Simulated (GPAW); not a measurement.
# MnSe: exchange couplings by hand from total energies

Can a spin model with one coupling foretell the energy of a further order of MnSe?

Calculated with GPAW 26.7.0; PBE with U = 4 eV on Mn d; plane waves with GPAW's PAW setups, scalar-relativistic.

The database entry behind the starting cell differs from later determinations by our own check (about 0.4 % short), so it need not match the best structure at ambient conditions.

## (1) The starting structure

The structure is cubic, space group Fm-3m (No. 225). Conventional cell: a = 5.440 Å, b = 5.440 Å, c = 5.440 Å, α = 90.00°, β = 90.00°, γ = 90.00°. Nearest to Mn lie 6 Se at 2.72 Å. Nearest to Se lie 6 Mn at 2.72 Å. Farther neighbours and most contacts between anions are not listed.

## (2) The parallel order

All energies count from this run. A Hubbard U of customary size acts on the open shell; it was not fitted to this crystal.

The input, order1.py:

```python
import json
import numpy as np
from ase import Atoms
from ase.parallel import paropen, parprint
from gpaw import GPAW

atoms = Atoms(['Mn', 'Se'],
    cell=[[0.0, 2.72, 2.72],
         [2.72, 0.0, 2.72],
         [2.72, 2.72, 0.0]],
    scaled_positions=[[0.0, 0.0, 0.0],
         [0.5, 0.5, 0.5]],
    pbc=True,
    magmoms=[4.5, 0.0])
atoms.calc = GPAW(mode={'name': 'pw', 'ecut': 550},
    xc='PBE',
    kpts={'size': (8, 8, 8), 'gamma': True},
    occupations={'name': 'fermi-dirac', 'width': 0.05},
    convergence={'density': 1e-05, 'energy': 1e-05},
    maxiter=200,
    setups={'Mn': ':d,4.0'},
    symmetry={'tolerance': 1e-4},
    txt='order1.txt')
e = atoms.get_potential_energy(force_consistent=True)
res = {'free_energy': e, 'energy_sigma0': atoms.get_potential_energy(), 'fermi_energy': atoms.calc.get_fermi_level()}
res['moments'] = atoms.get_magnetic_moments().tolist()
res['total'] = atoms.get_magnetic_moment()
parprint('site moments (muB):', np.round(res['moments'], 3))
parprint(f"total moment: {res['total']:.3f} muB")
parprint(f'free energy: {e:.6f} eV')
atoms.calc.write('order1.gpw')
n = atoms.calc.get_pseudo_density()
up, down = (atoms.calc.get_pseudo_density(spin=i) for i in (0, 1))
np.savez('grids.npz', density=n, spin=up - down)
with paropen('results.json', 'w') as f:
    json.dump(res, f)
```

Started as:

```console
OMP_NUM_THREADS=1 mpirun -n 4 gpaw python order1.py > order1.log
```

Log:

```text
site moments (muB): [4.511 0.054]
total moment: 5.000 muB
free energy: -13.355407 eV

--- order1.txt ---
Input parameters:
  mode=PW(ecut=550),
  convergence={'density': 1e-05, 'energy': 1e-05},
  kpts=MonkhorstPack(size=(8, 8, 8), gamma=True),
  maxiter=200,
  occupations=Occupations(name='fermi-dirac', width=0.05),
  setups={'Mn': ':d,4.0'},
  symmetry=Symmetry(tolerance=0.0001),
  xc=XC(name='PBE')

[...]
|         14 |        15.051 |     0.000 |        17.154 |     0.000 |
|         15 |        15.051 |     0.000 |        17.154 |     0.000 |
|         16 |        15.051 |     0.000 |        17.154 |     0.000 |

Gap: 0.354 eV
Transition (v -> c):
  (s=0, k=28, n=12, [0.50, 0.50, 0.50]) -> (s=0, k=24, n=13, [0.50, 0.50, 0.00])
Direct/indirect transitions are different
Direct gap: 2.252 eV
Transition at: (s=1->0, k=0, n=7, [0.00, 0.00, 0.00])

[key lines of the parts left out:]
Free energy:     -13.355407
Converged in 10 steps
dipole moment: (-11.898362, -11.898362, -11.898362)  # |e|*Ang
Fermi level: 7.055
```

Wall time 16 s (4 MPI ranks of Arm Neoverse N1, shared host); peak memory 0.67 GiB; 65 s of CPU time.

Spin moment in the augmentation sphere by atom:

| atom | spin moment in the augmentation sphere (μB) |
| --- | --- |
| Mn1 | 4.51 |
| Se2 | 0.05 |

Read from the output:

```yaml
magnetization: 5.000 μB
final_state: ferromagnetic
```

After 10 cycles the largest moment stands at 4.51 μB.

## (3) The orders used for the fit

The other orders were run with the same settings, on meshes that hold the same points. Free energies (smearing 0.05 eV, its entropy term included) are divided by the number of Mn atoms; q is in fractions of the reciprocal vectors of the first run's cell.

| order | atoms | mesh | free energy (eV) | eV per Mn | largest moment (μB) |
| --- | --- | --- | --- | --- | --- |
| F + | 2 | 8×8×8 | -13.3554 | -13.3554 | 4.51 |
| AF q=(0,1/2,1/2) +- | 4 | 8×4×8 | -26.7362 | -13.3681 | 4.49 |

## (4) Counting neighbours

With E = −Σ J e_i·e_j over ordered pairs of unit vectors, turning a neighbour from parallel to opposed costs 2J a Mn atom. So an order lies 2 Σ n J over the parallel one, n being the opposed neighbours in each shell.

| shell | distance (Å) | neighbours | opposed in AF q=(0,1/2,1/2) +- | opposed in AF q=(0,0,1/2) +- |
| --- | --- | --- | --- | --- |
| J1 | 3.85 | 12 | 8 | 6 |
| J2 | 5.44 | 6 | 0 | 6 |

Only J1 is kept.

## (5) Solving

```
2 × 8 × J1 = -12.69 meV    (AF q=(0,1/2,1/2) +-)
J1 = -0.79 meV
```

## (6) The test

The couplings now give the orders that were left out:

```
2 × 6 × (-0.79) = -9.48 meV    (AF q=(0,0,1/2) +-)
```

The runs themselves:

| order | atoms | mesh | free energy (eV) | eV per Mn | largest moment (μB) | over the parallel order (meV) | foretold (meV) |
| --- | --- | --- | --- | --- | --- | --- | --- |
| AF q=(0,0,1/2) +- | 4 | 8×8×4 | -26.7913 | -13.3956 | 4.43 | -40.22 | -9.48 |

## (7) One more shell

The miss asks for the next shell, which takes one more order into the fit and leaves none for a test.

```
2 × 8 × J1 = -12.69 meV    (AF q=(0,1/2,1/2) +-)
2 × 6 × J1 + 2 × 6 × J2 = -40.22 meV    (AF q=(0,0,1/2) +-)
J1 = -0.79 meV
J2 = -2.56 meV
```

## (8) Outcome

```
J1 (Mn–Mn at 3.85 Å)                : -0.79 meV
largest miss on the orders left out : 31 meV
J1 with 2 shells                    : -0.79 meV
J2 with 2 shells                    : -2.56 meV
```

What this shows: The model misses the order left out by 31 meV, 76 % of the span of the orders, so it fails: these couplings alone don't describe the crystal. With the next shell added the couplings are J1 = -0.79 and J2 = -2.56 meV, untested. The first dropped shell that the test feels is J2 at 5.44 Å. The site moments spread by 1.8 % over the orders. The couplings are effective ones: further shells with opposed neighbours are folded into them or show in the miss. No mean-field temperature is given: it needs a model that holds, an unfrustrated order and couplings in all three dimensions.

[Logs and program files are shortened in this print: banners, set-up blocks, solver, clock and traceback lines can be left out without a mark of their own.]

[Logs are printed without paths, hosts, clocks, repeated set-up lines and the standing remarks that a program may print on its own settings, such as how far it seeks lower states.]

[Hosts, paths, dates, database ids (printed as entryN), source tags and the programs' standing remarks are cut or masked in the printed files.]

[Where a cell is said to come from a database of computed structures, the database is the Materials Project.]
